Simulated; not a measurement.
# The complex V_F-V_Mg in MgF2 (P4_2/mnm) at charge 0, part 2 of 2

One charge state (0) of a complex in MgF2 (P4_2/mnm), run in a cell of 72 host atoms with 1 F and 1 Mg taken out.

Plane-wave PAW DFT, PBEsol; relaxation and single points of a defect supercell.

So far: Set-up; Geometry, PBEsol.

### 3. Levels and charges at this geometry

Level of this step: plane-wave PAW DFT, PBEsol; single point of a neutral defect supercell on the structure relaxed with PBEsol; PAW set soft_1.

Defect states can disperse in a cell of this size, so the energy is taken again at a 2×2×2 shifted mesh, on the relaxed structure. This run also reports how far each state near the gap is spread, and the spin density at the nuclei.

The sampling is now a 2×2×2 shifted mesh.

The input, q0_M1.point/input.yaml:

```yaml
crystal:
  checkpoint: "../q0_M1.relax.run"
  host: checkpoint
basis:
  ecutwfc: 420
  xc_grid: 2
hamiltonian:
  xc: pbesol
  pseudopotentials: { kind: paw, paw: { folder: soft_1 }, xc_functional: pbe }
kpoints:
  mp_grid: { grid: [2, 2, 2], shift: [0.5, 0.5, 0.5] }
magnetization:
  spin_polarized: true
  initial_magnetization: 1
  spin_locking: { lock_magnetization: hard }
scf:
  occupations: { method: fermi_dirac, width: 0.01 }
  max_iter: 100
output:
  forces: true
  eigenvalues: true
  charged_corrections:
    epsilon: [2.03, 2.03, 2.06]
    static_epsilon: [5.73, 5.73, 4.84]
    defect_position: [0.325866, 0.674134, 0.5]
  eigenstates: { localisation: true }
  populations: true
  efg: {}
  band_densities: [{ bands: [v1, v1] }, { bands: [c1, c1] }]
  write_density: true
  write_potential: true
  volumetric_format: npy
  elf: true
checkpoint:
  read: "../q0_M1.relax.run"
  write: "../q0_M1.point.run"
  compress: false
  write_wavefunctions: false
  write_every: 100000
```

Started as:

```console
dft run input.yaml --threads 8 --pin off --max-ram 15073MiB --backend cpu --events-out ev --progress --plain --runs-dir out
```

Numbers of over 12 decimals in the logs are rounded to 6 here.

Log:

```text
[...]
crystal.checkpoint: the structure is that of <dir>, a `relax` run, at its step 5: its result, under pbesol at a charge of 0 e; 70 atoms read, 0 with a starting moment; crystal.structure_sha256 for this input is
[...]
Crystal: 70 atoms, lattice volume = 791.292 Å³
Basis set: ecut = 420 eV, 15483 PW (Γ), exchange–correlation on 128×128×128 points (8 copies of the dense FFT grid, shifted against one another)
Bands: 350, of which v1, the nominal top of the filled ones, is band 280 counted from 1 (279 counted from 0)
Symmetry: 1 space group operations
[...]
k-points: 4 of 8 (time reversal used)
[...]
Starting moments: Σ|m| = 1 μB on 70 of 70 sites; this step starts from the density that it was given
[...]
SCF iter  15: F=-81707.683043 eV  HF=-81707.683043 eV  |F-HF|=9.02e-10  |Δ(HF+E_count)|=   2.63e-9  Δρ=6.28e-7 (↑1.63e-7 ↓6.28e-7)  dr2=1.98e-9  dr2_m=7.41e-10  M=1.000 μB ∫|m|=1.067 μB  ethr=3.06e-12  ⟨swp⟩=5.0  Hψ=12788  notcnv=0
SCF 1 converged in 15 iterations: F = -81707.683043 eV  dr2 = 1.98e-9
[...]
SCF converged after 15 iterations
Stability checked in part: among states of this total moment the steps that led to this state did not find it unstable. No probe was made; neither looks for a lower state of another moment (fixed_total_moment; see scf.lower_state_search)
Magnetization: 1.0000 μB (280.0000 up, 279.0000 down)
Absolute magnetization: 1.0673 μB (∫|ρ↑−ρ↓|, with the PAW one-centre terms)
[...]
Per-site moments (μB) at R_I (Å): [(-1.724196190253699e-5, 0.816693), (-3.9547832030024155e-5, 0.819397), (0.00110186, 0.818891), [... 67 left out ...]
Free energy (F): -81707.683043 eV
[...]
Internal energy: -81707.676192 eV  (E = F + TS)
E sigma→0 (E₀):  -81707.679617 eV
Entropy (-TS):   -0.006851 eV (-0.098 meV/atom)
Fermi energy:    2.072475 (↑ 5.416671, ↓ 2.072475) eV
[...]
--- Forces (eV/Å), atoms counted from 1 ---
  atom   1  Mg     0.00271085    -0.01148547     0.00696329
  atom   2  Mg     0.00889619    -0.01101033     0.00163829
  [... 16 atoms left out ...]
  atom  19  Mg    -0.00517412     0.01294472     0.01866391
  [... 6 atoms left out ...]
  atom  26  F     -0.00067344     0.00055585     0.00033823
  atom  27  F     -0.00545315    -0.01373939    -0.00321422
  atom  28  F     -0.03112901     0.02739754     0.00058380
  atom  29  Mg    -0.01230827    -0.00071610    -0.01647778
  [... 1 atom left out ...]
  atom  31  F      0.01367904     0.00228633     0.00147191
  atom  32  F      0.00952192    -0.00862271     0.00952318
  atom  33  F      0.00242145     0.00746630    -0.00167688
  [... 26 atoms left out ...]
  atom  60  Mg    -0.00759208     0.00857202     0.01854158
  [... 5 atoms left out ...]
  atom  66  Mg    -0.00717240     0.00963526    -0.01717576
  [... 4 atoms left out ...]
  max |Σ_I F_I| component: 1.04e-5 eV/Å
--- PAW observables at the nuclei: V_zz in 10²¹ V/m², potentials from the cell's mean, atoms counted from 1 ---
  [... 36 lines on atoms farther from the defect left out ...]
  atom  19  Mg V_zz =    +0.600299   η = 0.5776   by run symmetry: allowed
            electrostatic potential = -1100.264033 V   contact ρ = 7790.599113 e/Å³   contact ρ_s (e/Å³): all electrons -0.028902, valence -0.028441
  [... 12 lines on atoms farther from the defect left out ...]
  atom  26  F  V_zz =    -5.692766   η = 0.6934   by run symmetry: allowed
[...]
atom  27  F  V_zz =    -5.642116   η = 0.6888   by run symmetry: allowed
[...]
atom  28  F  V_zz =    +7.406160   η = 0.5493   by run symmetry: allowed
[...]
atom  29  Mg V_zz =    +0.600525   η = 0.5652   by run symmetry: allowed
[...]
atom  31  F  V_zz =    -5.607554   η = 0.6771   by run symmetry: allowed
[...]
atom  32  F  V_zz =    -4.811045   η = 0.3985   by run symmetry: allowed
[...]
atom  33  F  V_zz =    -5.689957   η = 0.6907   by run symmetry: allowed
[...]
atom  60  Mg V_zz =    +2.110874   η = 0.0799   by run symmetry: allowed
[...]
atom  66  Mg V_zz =    +2.114493   η = 0.0829   by run symmetry: allowed
[...]
--- Band table (eV; the first three rows and the last of 8) ---
[...]
[... further k-points left out ...]
--- Löwdin populations: 70 sites ---
  site symbol       q [e]    m [muB]
     0     Mg      8.3446    -0.0002
     1     Mg      8.3437    -0.0001
  [... 16 atoms left out ...]
    18     Mg      8.3388    -0.0013
  [... 6 atoms left out ...]
    25      F      7.6673     0.1613
    26      F      7.6684     0.1598
    27      F      7.6232     0.2037
    28     Mg      8.3388    -0.0013
  [... 1 atom left out ...]
    30      F      7.6695     0.1584
    31      F      7.7699     0.0080
    32      F      7.6673     0.1613
  [... 26 atoms left out ...]
    59     Mg      8.3262    -0.0002
  [... 5 atoms left out ...]
    65     Mg      8.3262    -0.0002
  [... 4 atoms left out ...]
  spilling = 0.004241 (of n_electrons = 559.000000)
--- Band densities, each state counted as filled ---
  window                                       electrons  max residual (eV)  cut levels
  bands: [v1, v1]                    1.000000 + 1.000000             2.8e-8           0
  bands: [c1, c1]                    1.000000 + 1.000000             3.2e-6           0
```

Wall time 2.3 min (8 threads of Arm Neoverse V2, shared host); peak memory 8.8 GiB; 17 min of CPU time.

Under PBEsol at a 2×2×2 shifted mesh the largest force component on this structure is 0.03 eV/Å.

States next to the filling edge at the first k-point, on the run's own zero (eigenstates.tsv). The participation number counts the atoms that a state is spread over, of 70; bands count from 0.

| spin | band | energy (eV) | occupation | participation | largest share on | share |
| --- | --- | --- | --- | --- | --- | --- |
| down | 273 | 1.768 | 1.00 | 9.2 | F33 | 0.16 |
| down | 274 | 1.871 | 1.00 | 7.7 | F27 | 0.20 |
| down | 275 | 1.901 | 1.00 | 6.7 | F33 | 0.22 |
| down | 276 | 1.914 | 1.00 | 7.3 | F31 | 0.21 |
| down | 277 | 1.983 | 1.00 | 8.4 | F28 | 0.18 |
| down | 278 | 2.048 | 0.92 | 6.5 | F33 | 0.20 |
| down | 279 | 2.092 | 0.13 | 7.2 | F28 | 0.22 |
| down | 280 | 9.014 | 0.00 | 28.2 | Mg60 | 0.10 |
| down | 281 | 9.937 | 0.00 | 39.4 | Mg60 | 0.08 |
| down | 282 | 10.571 | 0.00 | 55.4 | F44 | 0.03 |
| down | 283 | 10.657 | 0.00 | 57.4 | F16 | 0.03 |
| up | 274 | 1.654 | 1.00 | 9.0 | F26 | 0.19 |
| up | 275 | 1.660 | 1.00 | 9.4 | F26 | 0.18 |
| up | 276 | 1.689 | 1.00 | 12.6 | F33 | 0.14 |
| up | 277 | 1.724 | 1.00 | 12.5 | F31 | 0.16 |
| up | 278 | 1.795 | 1.00 | 10.2 | F26 | 0.17 |
| up | 279 | 1.817 | 1.00 | 10.4 | F31 | 0.17 |
| up | 280 | 9.009 | 0.00 | 28.3 | Mg60 | 0.10 |
| up | 281 | 9.931 | 0.00 | 39.5 | Mg60 | 0.08 |
| up | 282 | 10.563 | 0.00 | 55.4 | F44 | 0.03 |
| up | 283 | 10.650 | 0.00 | 57.4 | F16 | 0.03 |
| up | 284 | 11.147 | 0.00 | 48.3 | F38 | 0.04 |

Valence electrons by atom (Löwdin), nearest atoms first, with the excess over far atoms of the same element, which can also hold differences between inequivalent host sites (the log counts sites from 0):

| atom | distance from the centre (Å) | electrons | excess |
| --- | --- | --- | --- |
| F27 | 2.36 | 7.668 | -0.107 |
| F33 | 2.36 | 7.667 | -0.108 |
| F31 | 2.36 | 7.669 | -0.105 |
| F26 | 2.36 | 7.667 | -0.108 |
| Mg60 | 2.92 | 8.326 | -0.018 |
| Mg66 | 2.92 | 8.326 | -0.018 |
| F28 | 2.99 | 7.623 | -0.152 |
| Mg19 | 3.19 | 8.339 | -0.006 |

The largest moments in the atoms' spheres: F28 0.19, F33 0.14, F26 0.14, F27 0.14, F31 0.14, F18 0.02 μB.

Isotropic hyperfine couplings from the contact spin densities (Fermi contact term with core polarisation, no dipolar part), the largest:

| atom | isotope | distance from the centre (Å) | contact spin density (e/Å³) | A (MHz) |
| --- | --- | --- | --- | --- |
| F27 | 19F | 2.36 | 0.0390 | 24.3 |
| F31 | 19F | 2.36 | 0.0388 | 24.2 |
| F26 | 19F | 2.36 | 0.0386 | 24.1 |
| F33 | 19F | 2.36 | 0.0383 | 23.9 |
| F28 | 19F | 2.99 | 0.0291 | 18.1 |
| F18 | 19F | 4.53 | 0.00845 | 5.3 |
| F58 | 19F | 4.54 | 0.00837 | 5.2 |
| F6 | 19F | 4.54 | 0.00794 | 4.9 |
| F70 | 19F | 4.54 | 0.00776 | 4.8 |
| F44 | 19F | 5.58 | -0.00464 | -2.9 |

Spin density in the ab plane at fractional z = 0.500, through the centre, with atoms of Mg and F within 0.45 Å of it.

Ten even steps from '0' (0.00 e/Å³) to '9' (0.55 e/Å³), each cell a mean:
```
00120000000000000000000000
00492000000000000000000000
05930000000000000000000000
01200000000000000000000000
00000000000000000000000000
00000000000000000000000000
00000000000000000000000000
00000000000000000000000000
00000000000000000000000000
00000000000000000000000000
00000000000000000000000000
00000000000000000000000000
00000000000000000000000000
00000000000000000000000000
00000000000000000000000000
00000000000000000000000000
00000000000000000000000000
00000000000000000000000000
00000000000000000000000000
00000000000000000000000000
00000000000000000000000000
00000000000000000000000000
00000000000000000000000000
00000000000000000000000000
```
Columns run along a (9.3 Å), rows up along b (9.3 Å). Atoms in or near the plane, at fractional coordinates: Mg at (0.25, 0.25), F at (0.40, 0.11), F at (0.09, 0.40), F at (0.10, 0.90), Mg at (0.75, 0.25), F at (0.90, 0.10), F at (0.59, 0.42), Mg at (0.75, 0.75), F at (0.90, 0.60), F at (0.60, 0.91).

Electrostatic potential energy in the ab plane at fractional z = 0.500, through the centre, with atoms of Mg and F within 0.45 Å of it. With pseudopotentials it is smooth inside the atoms' cores, unlike the true potential.

Ten even steps from '_' (-47 eV) to '@' (12 eV), each cell a mean:
```
@@##++**@@@@@@@@@@@@@@@@@@@@##==++%%@@@@@@@@@@@@@@@@
%%==....**@@@@@@@@@@@@@@@@%%==....++@@@@@@@@@@@@@@@@
%%--....**@@@@@@@@@@@@@@@@@@==....++%%%%%%@@@@@@@@@@
@@##++++%%@@@@@@@@@@@@@@@@@@%%++++####**##%%%%@@@@@@
@@@@@@@@@@@@@@@@@@@@@@@@@@@@@@@@%%##--__..++%%@@@@@@
@@@@@@@@@@@@@@@@@@@@@@@@@@@@@@@@%%**______--##@@@@@@
@@@@@@@@@@@@@@@@@@@@@@@@@@@@@@@@%%**..____==%%@@@@@@
@@@@@@@@@@@@@@@@@@@@@@@@@@@@@@@@%%%%**==++######%%@@
@@@@@@@@@@@@@@@@@@@@@@@@@@@@@@@@@@%%%%%%%%%%--::--%%
@@@@@@@@@@@@@@@@@@@@@@@@@@@@@@@@@@@@@@@@@@##::__::##
@@@@@@@@@@@@@@@@@@@@@@@@@@@@@@@@@@@@@@@@@@%%++--==%%
@@@@@@@@@@@@@@@@@@@@@@@@%%@@%%%%@@@@@@@@@@@@@@%%%%@@
@@##**##@@@@@@@@@@@@@@@@@@%%++--++%%@@@@@@@@@@@@@@@@
%%--..::##@@@@@@@@@@@@@@@@##::__::##@@@@@@@@@@@@@@@@
%%--....**@@%%%%@@@@@@@@@@##--..--##%%%%%%@@@@@@@@@@
@@**==++####**##%%%%@@@@@@@@##**##%%##**##%%%%@@@@@@
@@@@@@%%##--....++%%@@@@@@@@@@@@%%##--....++%%@@@@@@
@@@@@@%%**______--%%@@@@@@@@@@@@%%**______--##@@@@@@
@@@@@@%%**..____==%%@@@@@@@@@@@@%%**..____==%%@@@@@@
@@@@@@@@%%**==++####**##@@@@@@@@@@%%**====##%%##%%@@
@@@@@@@@%%%%%%%%%%==..::##@@@@@@@@%%%%%%%%%%==::--##
@@@@@@@@@@@@@@@@%%--__..**@@@@@@@@@@@@@@@@%%--__..**
@@@@@@@@@@@@@@@@@@**--==%%@@@@@@@@@@@@@@@@@@++--==##
@@@@@@@@@@@@@@@@@@@@@@@@@@@@@@@@@@@@@@@@@@@@@@%%%%@@
```
Columns run along a (9.3 Å; values clipped at the 3rd and 97th percentile), rows up along b (9.3 Å). Atoms in or near the plane, at fractional coordinates: Mg at (0.25, 0.25), F at (0.40, 0.11), F at (0.09, 0.40), F at (0.10, 0.90), Mg at (0.75, 0.25), F at (0.90, 0.10), F at (0.59, 0.42), Mg at (0.75, 0.75), F at (0.90, 0.60), F at (0.60, 0.91).

ELF in the ab plane at fractional z = 0.500, through the centre, with atoms of Mg and F within 0.45 Å of it. It is the smooth field of the valence electrons, not physical close to the nuclei.

Values, 13 rows by 16 columns, each cell a mean:
```
0.57 0.72 0.72 0.34 0.02 0.04 0.08 0.09 0.55 0.73 0.76 0.42 0.02 0.04 0.10 0.10
0.65 0.70 0.79 0.44 0.02 0.01 0.01 0.11 0.65 0.72 0.75 0.35 0.03 0.02 0.02 0.10
0.23 0.49 0.43 0.11 0.00 0.00 0.00 0.02 0.23 0.43 0.27 0.21 0.24 0.08 0.02 0.02
0.03 0.01 0.01 0.00 0.00 0.00 0.00 0.00 0.01 0.02 0.04 0.25 0.24 0.16 0.32 0.22
0.22 0.01 0.01 0.00 0.00 0.00 0.00 0.00 0.01 0.02 0.02 0.03 0.16 0.67 0.73 0.73
0.19 0.04 0.02 0.01 0.00 0.00 0.00 0.04 0.10 0.10 0.04 0.02 0.26 0.75 0.68 0.72
0.29 0.59 0.51 0.15 0.01 0.01 0.01 0.21 0.60 0.70 0.57 0.14 0.05 0.29 0.42 0.21
0.73 0.64 0.77 0.38 0.02 0.02 0.02 0.25 0.75 0.64 0.77 0.31 0.02 0.02 0.02 0.15
0.60 0.75 0.61 0.18 0.12 0.03 0.02 0.08 0.52 0.69 0.49 0.14 0.13 0.03 0.02 0.08
0.08 0.18 0.09 0.26 0.24 0.11 0.09 0.06 0.04 0.08 0.06 0.27 0.23 0.13 0.07 0.04
0.12 0.01 0.02 0.15 0.18 0.39 0.71 0.60 0.15 0.02 0.03 0.14 0.19 0.36 0.68 0.56
0.30 0.02 0.02 0.02 0.21 0.75 0.64 0.75 0.31 0.02 0.02 0.02 0.22 0.76 0.64 0.77
0.14 0.26 0.18 0.03 0.10 0.53 0.70 0.50 0.15 0.29 0.26 0.06 0.11 0.57 0.72 0.53
```
Columns run along a (9.3 Å), rows up along b (9.3 Å). Atoms in or near the plane, at fractional coordinates: Mg at (0.25, 0.25), F at (0.40, 0.11), F at (0.09, 0.40), F at (0.10, 0.90), Mg at (0.75, 0.25), F at (0.90, 0.10), F at (0.59, 0.42), Mg at (0.75, 0.75), F at (0.90, 0.60), F at (0.60, 0.91).

From the caveats of place-levels on the PBEsol run of this state at a 2×2×2 shifted mesh, each cut to its opening words:

- charge 0 (1 μB): the far atoms show a dipole or second moment of the defect's charge, for which the correction takes or leaves out 0.111 eV: further moments aren't read, and [...]
- charge 0 (1 μB): its displacements don't fall off away from the defect: farther atoms stand 0.041 Å off the host's places

### 4. What came out

```
charge                                                                 : 0
total moment                                                           : 1.00 μB, locked in the input
energy gained in the first finished relaxation of this state as set up : 1.46 eV, from the randomly displaced start
largest displacement from the ideal sites                              : 0.19 Å
atoms nearest to the centre                                            : F 2.36, F 2.36, F 2.36, F 2.36, Mg 2.92, Mg 2.92 Å
states at the filling edge                                             : filled in part
largest moment in an atom's sphere                                     : 0.19 μB on F28
```

In words: At charge 0 the cell relaxes by 1.46 eV from its start (a figure that depends in part on that start) in its first finished relaxation; after the last one (PBEsol) atoms stand up to 0.19 Å from the ideal sites. place-levels (PBEsol) holds charge 0 at 1 μB, and puts (+1/0) at 0.00 eV (with band filling) and (0/−1) at 0.99 eV above the valence top, with a gap of 6.89 eV. The energy fell by 1.461 eV from the randomly displaced start; against the sites as typed, F33 ends farthest off, by 0.19 Å, once the mean shift is taken out. Under PBEsol at a 2×2×2 shifted mesh, some levels at the filling edge are filled in part, under a smearing of 0.01 eV. What this leaves open: PBEsol makes the gap too small and tends to spread out bound carriers.

[Logs are printed without paths, hosts, clocks, repeated set-up lines and the standing remarks that a program may print on its own settings, such as how far it seeks lower states.]

[Hosts, paths, dates, database ids (printed as entryN), source tags and the programs' standing remarks are cut or masked in the printed files.]

[A defect's name tells the site on which it was built; relaxed atoms can leave that site.]

[For some hosts the program warned that the k-mesh of the response run may be too coarse for force constants and the static dielectric constant; such warnings are not shown here.]
